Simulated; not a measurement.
# Charge state +1 of P_Sn in SnO2 (P4_2/mnm)

One charge state (+1) of a substitutional impurity in SnO2 (P4_2/mnm), run in a cell of 72 host atoms with 1 Sn taken out and 1 P put in.

Method: plane-wave PAW DFT, r2SCAN; relaxation and single points of a defect supercell at fixed charge in a uniform background.

### 1. Set-up

The cell holds 72 atoms: 23 Sn, 48 O and 1 P. Cell: a = 9.516 Å, b = 9.516 Å, c = 9.602 Å, α = 90.0°, β = 90.0°, γ = 90.0°. It derives from SnO2 (space group P4_2/mnm). Nearest the centre at fractional (0.500, 0.500, 0.667): P68 at 0.00 Å, O71 at 2.06 Å, O18 at 2.06 Å, O28 at 2.07 Å, O45 at 2.07 Å, O34 at 2.07 Å, O51 at 2.07 Å, Sn62 at 3.20 Å. The cell carries charge +1.

Screening for the image-charge correction: ε∞ = (4.60, 4.60, 4.91), ε0 = (13.48, 13.48, 10.42), from a response run on this crystal (DFPT, PBEsol) at that run's own cell.

The cell's shortest repeat is 9.5 Å.

### 2. Relaxation, r2SCAN

Random displacements of about 0.05 Å break the site symmetry at the start, so that the relaxation can reach a distorted minimum if there is one. Forces are taken at one point at (¼, ¼, ¼). The cell holds 1 electron fewer than the neutral one, with a uniform background that keeps it neutral on the whole.

qp1.relax/input.yaml reads:

```yaml
crystal:
  lattice:
    - [9.51550307, 0.0, 0.0]
    - [0.0, 9.51550307, 0.0]
    - [0.0, 0.0, 9.60204439]
  atoms:
    - { symbol: Sn, position: [0.25, 0.25, 0.16666667] }
    - { symbol: Sn, position: [0.0, 0.0, 0.0] }
    - { symbol: O, position: [0.09702862, 0.40297138, 0.16666667] }
    - { symbol: O, position: [0.40297138, 0.09702862, 0.16666667] }
    - { symbol: O, position: [0.15297138, 0.15297138, 0.0] }
    - { symbol: O, position: [0.34702862, 0.34702862, 0.0] }
    - { symbol: Sn, position: [0.25, 0.25, 0.5] }
    - { symbol: Sn, position: [0.0, 0.0, 0.33333333] }
    - { symbol: O, position: [0.09702862, 0.40297138, 0.5] }
    - { symbol: O, position: [0.40297138, 0.09702862, 0.5] }
    - { symbol: O, position: [0.15297138, 0.15297138, 0.33333333] }
    - { symbol: O, position: [0.34702862, 0.34702862, 0.33333333] }
    - { symbol: Sn, position: [0.25, 0.25, 0.83333333] }
    - { symbol: Sn, position: [0.0, 0.0, 0.66666667] }
    - { symbol: O, position: [0.09702862, 0.40297138, 0.83333333] }
    - { symbol: O, position: [0.40297138, 0.09702862, 0.83333333] }
    - { symbol: O, position: [0.15297138, 0.15297138, 0.66666667] }
    - { symbol: O, position: [0.34702862, 0.34702862, 0.66666667] }
    - { symbol: Sn, position: [0.25, 0.75, 0.16666667] }
    - { symbol: Sn, position: [0.0, 0.5, 0.0] }
    - { symbol: O, position: [0.09702862, 0.90297138, 0.16666667] }
    - { symbol: O, position: [0.40297138, 0.59702862, 0.16666667] }
    - { symbol: O, position: [0.15297138, 0.65297138, 0.0] }
    - { symbol: O, position: [0.34702862, 0.84702862, 0.0] }
    - { symbol: Sn, position: [0.25, 0.75, 0.5] }
    - { symbol: Sn, position: [0.0, 0.5, 0.33333333] }
    - { symbol: O, position: [0.09702862, 0.90297138, 0.5] }
    - { symbol: O, position: [0.40297138, 0.59702862, 0.5] }
    - { symbol: O, position: [0.15297138, 0.65297138, 0.33333333] }
    - { symbol: O, position: [0.34702862, 0.84702862, 0.33333333] }
    - { symbol: Sn, position: [0.25, 0.75, 0.83333333] }
    - { symbol: Sn, position: [0.0, 0.5, 0.66666667] }
    - { symbol: O, position: [0.09702862, 0.90297138, 0.83333333] }
    - { symbol: O, position: [0.40297138, 0.59702862, 0.83333333] }
    - { symbol: O, position: [0.15297138, 0.65297138, 0.66666667] }
    - { symbol: O, position: [0.34702862, 0.84702862, 0.66666667] }
    - { symbol: Sn, position: [0.75, 0.25, 0.16666667] }
    - { symbol: Sn, position: [0.5, 0.0, 0.0] }
    - { symbol: O, position: [0.59702862, 0.40297138, 0.16666667] }
    - { symbol: O, position: [0.90297138, 0.09702862, 0.16666667] }
    - { symbol: O, position: [0.65297138, 0.15297138, 0.0] }
    - { symbol: O, position: [0.84702862, 0.34702862, 0.0] }
    - { symbol: Sn, position: [0.75, 0.25, 0.5] }
    - { symbol: Sn, position: [0.5, 0.0, 0.33333333] }
    - { symbol: O, position: [0.59702862, 0.40297138, 0.5] }
    - { symbol: O, position: [0.90297138, 0.09702862, 0.5] }
    - { symbol: O, position: [0.65297138, 0.15297138, 0.33333333] }
    - { symbol: O, position: [0.84702862, 0.34702862, 0.33333333] }
    - { symbol: Sn, position: [0.75, 0.25, 0.83333333] }
    - { symbol: Sn, position: [0.5, 0.0, 0.66666667] }
    - { symbol: O, position: [0.59702862, 0.40297138, 0.83333333] }
    - { symbol: O, position: [0.90297138, 0.09702862, 0.83333333] }
    - { symbol: O, position: [0.65297138, 0.15297138, 0.66666667] }
    - { symbol: O, position: [0.84702862, 0.34702862, 0.66666667] }
    - { symbol: Sn, position: [0.75, 0.75, 0.16666667] }
    - { symbol: Sn, position: [0.5, 0.5, 0.0] }
    - { symbol: O, position: [0.59702862, 0.90297138, 0.16666667] }
    - { symbol: O, position: [0.90297138, 0.59702862, 0.16666667] }
    - { symbol: O, position: [0.65297138, 0.65297138, 0.0] }
    - { symbol: O, position: [0.84702862, 0.84702862, 0.0] }
    - { symbol: Sn, position: [0.75, 0.75, 0.5] }
    - { symbol: Sn, position: [0.5, 0.5, 0.33333333] }
    - { symbol: O, position: [0.59702862, 0.90297138, 0.5] }
    - { symbol: O, position: [0.90297138, 0.59702862, 0.5] }
    - { symbol: O, position: [0.65297138, 0.65297138, 0.33333333] }
    - { symbol: O, position: [0.84702862, 0.84702862, 0.33333333] }
    - { symbol: Sn, position: [0.75, 0.75, 0.83333333] }
    - { symbol: P, position: [0.5, 0.5, 0.66666667] }
    - { symbol: O, position: [0.59702862, 0.90297138, 0.83333333] }
    - { symbol: O, position: [0.90297138, 0.59702862, 0.83333333] }
    - { symbol: O, position: [0.65297138, 0.65297138, 0.66666667] }
    - { symbol: O, position: [0.84702862, 0.84702862, 0.66666667] }
  host:
    repeats: [2, 2, 3]
    atoms:
      - { symbol: Sn, position: [0.5, 0.5, 0.5] }
      - { symbol: Sn, position: [0.0, 0.0, 0.0] }
      - { symbol: O, position: [0.19405723, 0.80594277, 0.5] }
      - { symbol: O, position: [0.80594277, 0.19405723, 0.5] }
      - { symbol: O, position: [0.30594277, 0.30594277, 0.0] }
      - { symbol: O, position: [0.69405723, 0.69405723, 0.0] }
total_charge: 1
basis:
  ecutwfc: 500
  xc_grid: 2
hamiltonian:
  xc: r2scan
  pseudopotentials: { kind: paw, paw: { folder: soft_1 } }
kpoints:
  mp_grid: { grid: [1, 1, 1], shift: [0.25, 0.25, 0.25] }
scf:
  occupations: { method: fixed }
  max_iter: 100
output:
  forces: true
  charged_corrections:
    epsilon: [4.6, 4.6, 4.91]
    static_epsilon: [13.48, 13.48, 10.42]
    defect_position: [0.5, 0.5, 0.666667]
relax:
  f_tol: 0.02
  max_steps: 80
  random_displacement: { amplitude: 0.05, seed: 8393 }
checkpoint:
  write: "../qp1.relax.run"
  compress: false
  write_wavefunctions: true
  write_every: 100000
```

Started as:

```sh
$ dft run input.yaml --threads 8 --pin off --max-ram 15073MiB --backend cpu --events-out ev --progress --plain --runs-dir out
```

Numbers of over 12 decimals in the logs are rounded to 6 here.

What it wrote:

```text
[... repeated set-up lines and file paths are left out, and long positions are rounded to six places ...]
Engine: dft, aarch64-unknown-linux-gnu
Pseudopotentials: kind: paw
Pseudopotential: Sn, paw, valence charge 14, recommended cutoff 500 eV (meta_gga), soft_1/Sn.paw
Pseudopotential: O, paw, valence charge 6, recommended cutoff 500 eV (meta_gga), soft_1/O.paw
Pseudopotential: P, paw, valence charge 5, recommended cutoff 500 eV (meta_gga), soft_1/P.paw
Functional definition: r2SCAN
  parameter k0 = 0.174
  parameter k1 = 0.065
  parameter a1 = 4.9479
  exchange = r2scan_x(k0 = k0, k1 = k1, a1 = a1)
  correlation = r2scan_c
Crystal: 72 atoms, lattice volume = 869.415 Å³
Basis set: ecut = 500 eV, 22119 PW (Γ), exchange–correlation on 144×144×144 points (8 copies of the dense FFT grid, shifted against one another)
Bands: 379, of which v1, the nominal top of the filled ones, is band 307 counted from 1 (306 counted from 0)
Symmetry: 1 space group operations
k-points: 1
Non-local potential: Sn, projectors of the file, l = 0: 2, l = 1: 2, l = 2: 2, l = 3: 1
Non-local potential: O, projectors of the file, l = 0: 2, l = 1: 2, l = 2: 1
Non-local potential: P, projectors of the file, l = 0: 2, l = 1: 2, l = 2: 1
PAW form: soft (Blöchl's): semilocal exchange-correlation on the pseudo side does not see the compensation charge
PAW frozen core: Sn, regenerated for the run's functional (the file was generated under x = pbe(κ = 0.804, μ = 0.219515), c = pbe(β = 0.066725))
PAW frozen core: O, regenerated for the run's functional (the file was generated under x = pbe(κ = 0.804, μ = 0.219515), c = pbe(β = 0.066725))
PAW frozen core: P, regenerated for the run's functional (the file was generated under x = pbe(κ = 0.804, μ = 0.219515), c = pbe(β = 0.066725))
PAW one-centre angular grid: Sn, 590 points (default); XC on 160 Gauss nodes
PAW one-centre angular grid: O, 302 points (default); XC on 160 Gauss nodes
PAW one-centre angular grid: P, 302 points (default); XC on 160 Gauss nodes
Initial density: superposition of atomic densities (chi_scale 0.1, normalization cell, long waves kept (reshape's long-wave potential 0.26 eV rms))
Initial wavefunctions: pseudopotential atomic-orbital guess
Functional: x = r2scan, c = r2scan; τ floored in thin density (d = 2e-4 eV/Å³)
SCF iter   1: F=—  HF=-166963.935889 eV  |F-HF|=—  |Δ(HF+E_count)|=         —  Δρ=8.83e-2  dr2=6.64e1  dr2_τ=6.29e0  ethr=3.10e-3  ⟨swp⟩=5.0  Hψ=1212  notcnv=0  defer=70
preconditioner: auto → Resta (q_TF=auto, 2.575 Å⁻¹)  ε∞=3.2  [insulator: Δε(μ)=2.010 eV  Ē_g=20.924 eV  n_scr=250 (ndim 8)  ℏωp=31.2 eV  f_vac=0.000  ε∞_Penn≈3.2]
SCF iter   2: F=—  HF=-166953.980511 eV  |F-HF|=—  |Δ(HF+E_count)|=    9.96e0  Δρ=4.24e-2  dr2=9.10e0  dr2_τ=9.19e-1  ethr=3.10e-3  ⟨swp⟩=3.0  Hψ=608  notcnv=0  defer=70
SCF iter   3: F=—  HF=-166955.020824 eV  |F-HF|=—  |Δ(HF+E_count)|=    1.04e0  Δρ=1.48e-2  dr2=1.41e0  dr2_τ=1.08e-1  ethr=1.48e-3  ⟨swp⟩=3.0  Hψ=561  notcnv=0  defer=70
SCF iter   4: F=—  HF=-166955.124776 eV  |F-HF|=—  |Δ(HF+E_count)|=   1.04e-1  Δρ=4.33e-3  dr2=1.02e-1  dr2_τ=1.59e-2  ethr=2.29e-4  ⟨swp⟩=3.0  Hψ=497  notcnv=0  defer=70
SCF iter   5: F=—  HF=-166955.142688 eV  |F-HF|=—  |Δ(HF+E_count)|=   1.79e-2  Δρ=2.02e-3  dr2=2.76e-2  dr2_τ=3.71e-3  ethr=1.67e-5  ⟨swp⟩=4.0  Hψ=510  notcnv=0  defer=70
SCF iter   6: F=—  HF=-166955.139920 eV  |F-HF|=—  |Δ(HF+E_count)|=   2.77e-3  Δρ=6.71e-4  dr2=2.43e-3  dr2_τ=2.85e-4  ethr=4.50e-6  ⟨swp⟩=3.0  Hψ=508  notcnv=0  defer=70
SCF iter   7: F=—  HF=-166955.141998 eV  |F-HF|=—  |Δ(HF+E_count)|=   2.08e-3  Δρ=3.70e-4  dr2=9.85e-4  dr2_τ=1.09e-4  ethr=3.95e-7  ⟨swp⟩=2.0  Hψ=573  notcnv=0  defer=70
SCF iter   8: F=—  HF=-166955.141886 eV  |F-HF|=—  |Δ(HF+E_count)|=   1.12e-4  Δρ=5.71e-5  dr2=2.18e-5  dr2_τ=2.13e-6  ethr=1.60e-7  ⟨swp⟩=2.0  Hψ=506  notcnv=0  defer=70
SCF iter   9: F=-166955.141889 eV  HF=-166955.141892 eV  |F-HF|=3.49e-6  |Δ(HF+E_count)|=   6.73e-6  Δρ=2.94e-5  dr2=6.28e-6  dr2_τ=6.89e-7  ethr=1.63e-9  ⟨swp⟩=5.0  Hψ=1188  notcnv=0
SCF 1 converged in 9 iterations: F = -166955.141889 eV  dr2 = 6.28e-6
  greatest PAW one-centre occupation: 0.995 electrons in one spin orbital (limit 2), on the Sn atom at site 49 (counted from 0), in its partial waves of l = 2
relax step   1: F+E_penalty+E_count = -166955.14188877 eV  Δ(F+E_penalty+E_count) = +0.000e0 eV  max|allowed force component| = 3.398e0 eV/Å  Δτ_max = 0.0000 Å  (9 SCF iters, dr2 threshold 1.00e-5 eV, accepted)
[... the SCF cycles and remarks between the steps are left out from here to the last step ...]
relax step   2: F+E_penalty+E_count = -166958.87657283 eV  Δ(F+E_penalty+E_count) = -3.735e0 eV  max|allowed force component| = 2.026e0 eV/Å  Δτ_max = 0.1960 Å  (7 SCF iters, dr2 threshold 1.00e-4 eV, accepted)
relax step   3: F+E_penalty+E_count = -166960.20711146 eV  Δ(F+E_penalty+E_count) = -1.331e0 eV  max|allowed force component| = 8.464e-1 eV/Å  Δτ_max = 0.1240 Å  (6 SCF iters, dr2 threshold 1.00e-4 eV, accepted)
relax step   4: F+E_penalty+E_count = -166960.33026792 eV  Δ(F+E_penalty+E_count) = -1.232e-1 eV  max|allowed force component| = 3.908e-1 eV/Å  Δτ_max = 0.0808 Å  (6 SCF iters, dr2 threshold 1.00e-4 eV, accepted)
relax step   5: F+E_penalty+E_count = -166960.36438062 eV  Δ(F+E_penalty+E_count) = -3.411e-2 eV  max|allowed force component| = 6.782e-2 eV/Å  Δτ_max = 0.0286 Å  (5 SCF iters, dr2 threshold 2.67e-5 eV, accepted)
SCF iter   1: F=—  HF=-166960.363845 eV  |F-HF|=—  |Δ(HF+E_count)|=         —  Δρ=7.39e-4  dr2=2.02e-3  dr2_τ=2.24e-2  ethr=3.97e-6  ⟨swp⟩=5.0  Hψ=829  notcnv=0  defer=70
SCF iter   2: F=—  HF=-166960.365028 eV  |F-HF|=—  |Δ(HF+E_count)|=   1.18e-3  Δρ=3.78e-4  dr2=5.69e-4  dr2_τ=4.79e-5  ethr=3.29e-7  ⟨swp⟩=2.0  Hψ=710  notcnv=0  defer=70
SCF iter   3: F=—  HF=-166960.365060 eV  |F-HF|=—  |Δ(HF+E_count)|=   3.13e-5  Δρ=1.39e-4  dr2=1.06e-4  dr2_τ=1.81e-5  ethr=9.26e-8  ⟨swp⟩=2.0  Hψ=618  notcnv=0  defer=70
SCF iter   4: F=—  HF=-166960.365053 eV  |F-HF|=—  |Δ(HF+E_count)|=   6.55e-6  Δρ=4.29e-5  dr2=8.26e-6  dr2_τ=1.40e-6  ethr=1.72e-8  ⟨swp⟩=3.0  Hψ=517  notcnv=0  defer=70
SCF iter   5: F=—  HF=-166960.366135 eV  |F-HF|=—  |Δ(HF+E_count)|=   1.08e-3  Δρ=1.32e-5  dr2=9.12e-7  dr2_τ=9.77e-8  ethr=1.35e-9  ⟨swp⟩=3.0  Hψ=509  notcnv=0  defer=70
SCF iter   6: F=—  HF=-166960.366136 eV  |F-HF|=—  |Δ(HF+E_count)|=   5.93e-7  Δρ=5.32e-6  dr2=1.80e-7  dr2_τ=2.17e-8  ethr=1.48e-10  ⟨swp⟩=3.0  Hψ=611  notcnv=0  defer=70
SCF iter   7: F=-166960.366136 eV  HF=-166960.366136 eV  |F-HF|=6.20e-9  |Δ(HF+E_count)|=   8.21e-9  Δρ=1.87e-6  dr2=1.99e-8  dr2_τ=2.47e-9  ethr=1.63e-11  ⟨swp⟩=5.0  Hψ=1257  notcnv=0
SCF 6 converged in 7 iterations: F = -166960.366136 eV  dr2 = 1.99e-8
relax step   6: F+E_penalty+E_count = -166960.36613598 eV  Δ(F+E_penalty+E_count) = -1.755e-3 eV  max|allowed force component| = 1.540e-2 eV/Å  Δτ_max = 0.0087 Å  (7 SCF iters, accepted)
NSCF: frozen V_eff on 1 k-points
the band table was solved once a step of the walk had ended and its energy, with any forces and stress, was formed, with the checks that follow a solve (1662 applications of the Hamiltonian). They found nothing against the state; [...]
iter 1 solved again at ethr=3.24e-12 eV; its pass at ethr=3.10e-3 eV (dr2=1.99e-8 eV) is discarded
SCF iter   1: F=—  HF=-166960.366136 eV  |F-HF|=—  |Δ(HF+E_count)|=         —  Δρ=1.87e-6  dr2=1.99e-8  dr2_τ=2.47e-9  ethr=3.24e-12  ⟨swp⟩=2.0  Hψ=1359  notcnv=0
SCF iter   2: F=-166960.366136 eV  HF=-166960.366136 eV  |F-HF|=4.16e-9  |Δ(HF+E_count)|=   7.48e-9  Δρ=9.58e-7  dr2=5.38e-9  dr2_τ=5.42e-10  ethr=3.24e-12  ⟨swp⟩=3.0  Hψ=833  notcnv=0
SCF 7 converged in 2 iterations: F = -166960.366136 eV  dr2 = 5.38e-9
NSCF: frozen V_eff on 1 k-points
the band table was solved once a step of the walk had ended and its energy, with any forces and stress, was formed, with the checks that follow a solve (1198 applications of the Hamiltonian). They found nothing against the state; [...]
SCF converged after 2 iterations
Free energy (F): -166960.366136 eV
Harris-Foulkes:  -166960.366136 eV  (|F-HF|=4.16e-9)
Internal energy: -166960.366136 eV  (E = F + TS)
E sigma→0 (E₀):  -166960.366136 eV
Fermi energy:    8.731619 eV
--- Per-component energies (eV) ---
  E_band       = -1967.610302
  E_kinetic    = 12122.009709
  E_local      = -37560.711210  (includes V_loc(G=0)·N_el)
  E_nonlocal   = 5846.667608
  E_hartree    = 17036.467774
  E_xc         = -6093.276198
  E_vxc        = -6872.633931  (∫ρ·V_xc dr)
  E_paw        = -109679.853278  (= ΣΔE_a)
  E_vpaw       = -10007.008006  (= ΣTr[D̂ρ^β])
  E_aug_tail   = 0.014827  (compensation charges beyond the density's cutoff)
  E_vtau       = 431.115655  (kinetic-family band-sum trace: ∫τ·v_τ [+ j·A + Jᵃ·Aᵃ] dr)
  E_ewald      = -48646.973739
  E_core_change = 15.288371  (= ΣΔE_core)
  E_smearing   = -0.000000  (= −TS)
  E_closure    = -0.000000  (closes the sum)
  E_deformation_potential = 17.429433  (in the stress; not in F)
  Σ components = -166960.366136   (vs F -166960.366136, Δ=0.00e0)
--- Forces (eV/Å), atoms counted from 1 ---
  atom   1  Sn    -0.00143492    -0.00124812     0.00017100
  atom   2  Sn     0.00102333    -0.00077185     0.00243852
  [... 15 atoms left out ...]
  atom  18  O      0.00973117     0.00887431     0.00205065
  [... 9 atoms left out ...]
  atom  28  O     -0.00323330     0.00498386     0.00924220
  [... 5 atoms left out ...]
  atom  34  O     -0.00390945     0.00401702    -0.00829768
  [... 10 atoms left out ...]
  atom  45  O      0.00512028    -0.00293291     0.00715338
  [... 5 atoms left out ...]
  atom  51  O      0.00288369    -0.00647839    -0.00958260
  [... 1 atom left out ...]
  atom  53  O     -0.00203444    -0.00231925    -0.00063405
  [... 2 atoms left out ...]
  atom  56  Sn    -0.00097266    -0.00086302     0.01218168
  [... 5 atoms left out ...]
  atom  62  Sn    -0.00018757    -0.00262584    -0.01179976
  [... 5 atoms left out ...]
  atom  68  P     -0.00027307     0.00229640     0.00156640
  [... 2 atoms left out ...]
  atom  71  O     -0.00578033    -0.00543904     0.00018214
  [... 1 atom left out ...]
  max |Σ_I F_I| component: 1.29e-3 eV/Å
--- Charged-cell corrections in eV (Makov–Payne, q = +1.000 e, ε = [13.480, 13.480, 10.420]) ---
  F (periodic)     = -166960.366136  (uncorrected; the corrections below are reported, never added to it)
  E_corr1          = +0.171879  (monopole, q²α_M/2ε̄L, of the cell on which ε is isotropic)
  F Makov-Payne    = -166960.194257  (F + E_corr1; no measured alignment; for a localised charge, not one spread in a band: unchecked)
  no potential alignment in this run, which stands beside a crystal: run the host's input off dft write-host-input, and read the two finished runs by dft place-levels (neither reads a slab, a wire or a sheet, whose cell leaves a vacuum)
--- Band table (eV) ---
  k-point 0: bands = ["-12.9762", "-12.8792", "-12.8687", "-12.8681", [... 371 left out ...] "20.5676", "20.5700", "20.6311", "20.6745"]
--- Relaxed structure (6 steps of the walk, 6 accepted, 0 SCFs on fresh bases) ---
  F+E_penalty+E_count = -166960.36613598 eV   max|allowed force component| = 1.540e-2 eV/Å
  atoms:
    - { symbol: Sn, position: [0.248447, 0.248824, 0.167263] }
    - { symbol: Sn, position: [-0.000476, -7.683182747306306e-5, -0.000365] }
    [... 15 atoms left out ...]
    - { symbol: O, position: [0.365029, 0.365401, 0.667209] }
    [... 9 atoms left out ...]
    - { symbol: O, position: [0.412290, 0.587256, 0.529306] }
    [... 5 atoms left out ...]
    - { symbol: O, position: [0.412157, 0.587128, 0.805185] }
    [... 10 atoms left out ...]
    - { symbol: O, position: [0.586880, 0.412652, 0.529342] }
    [... 5 atoms left out ...]
    - { symbol: O, position: [0.586779, 0.412561, 0.805205] }
    [... 1 atom left out ...]
    - { symbol: O, position: [0.654635, 0.149548, 0.667277] }
    [... 2 atoms left out ...]
    - { symbol: Sn, position: [0.499544, 0.499925, -0.005366] }
    [... 5 atoms left out ...]
    - { symbol: Sn, position: [0.499522, 0.499926, 0.339880] }
    [... 5 atoms left out ...]
    - { symbol: P, position: [0.499536, 0.499878, 0.667247] }
    [... 2 atoms left out ...]
    - { symbol: O, position: [0.634015, 0.634385, 0.667292] }
    [... 1 atom left out ...]
```

Elapsed: 97 s, on 8 threads of Arm Neoverse V1, shared host; peak memory 2.8 GiB; 12 min of CPU time.

The steps of the relaxation:

```csv
step,energy less that of the first step (eV),largest force component (eV/Å)
1,0.0000,3.3981
2,-3.7347,2.0261
3,-5.0652,0.8464
4,-5.1884,0.3908
5,-5.2225,0.0678
6,-5.2242,0.0154
```

The atoms that moved most (Å, from the sites as typed, ahead of the random displacement, the mean shift of all atoms taken out):

```
atom      dx      dy      dz  length
 O45  -0.092   0.093   0.276   0.306
 O34   0.092  -0.093  -0.276   0.305
 O51  -0.093   0.092  -0.276   0.305
 O28   0.093  -0.092   0.276   0.305
 O71  -0.176  -0.176   0.000   0.249
 O18   0.176   0.176   0.000   0.248
 O72  -0.061  -0.061   0.000   0.086
 O17   0.061   0.061   0.000   0.086
```

The largest force component ends at 0.0154 eV/Å, within the tolerance of 0.02 eV/Å. The energy fell by 5.22 eV, counted from the randomly displaced start.

Neighbours of P68 at the end:

```csv
atom,distance (Å)
O45,1.770
O51,1.770
O28,1.771
O34,1.771
O18,1.810
O71,1.810
Sn62,3.143
Sn56,3.144
```

[end of part 1 of 2]

[Logs are printed without paths, hosts, clocks, repeated set-up lines and the standing remarks that a program may print on its own settings, such as how far it seeks lower states.]

[Hosts, paths, dates, database ids (printed as entryN), source tags and the programs' standing remarks are cut or masked in the printed files.]

[A defect's name tells the site on which it was built; relaxed atoms can leave that site.]

[For some hosts the program warned that the k-mesh of the response run may be too coarse for force constants and the static dielectric constant; such warnings are not shown here.]
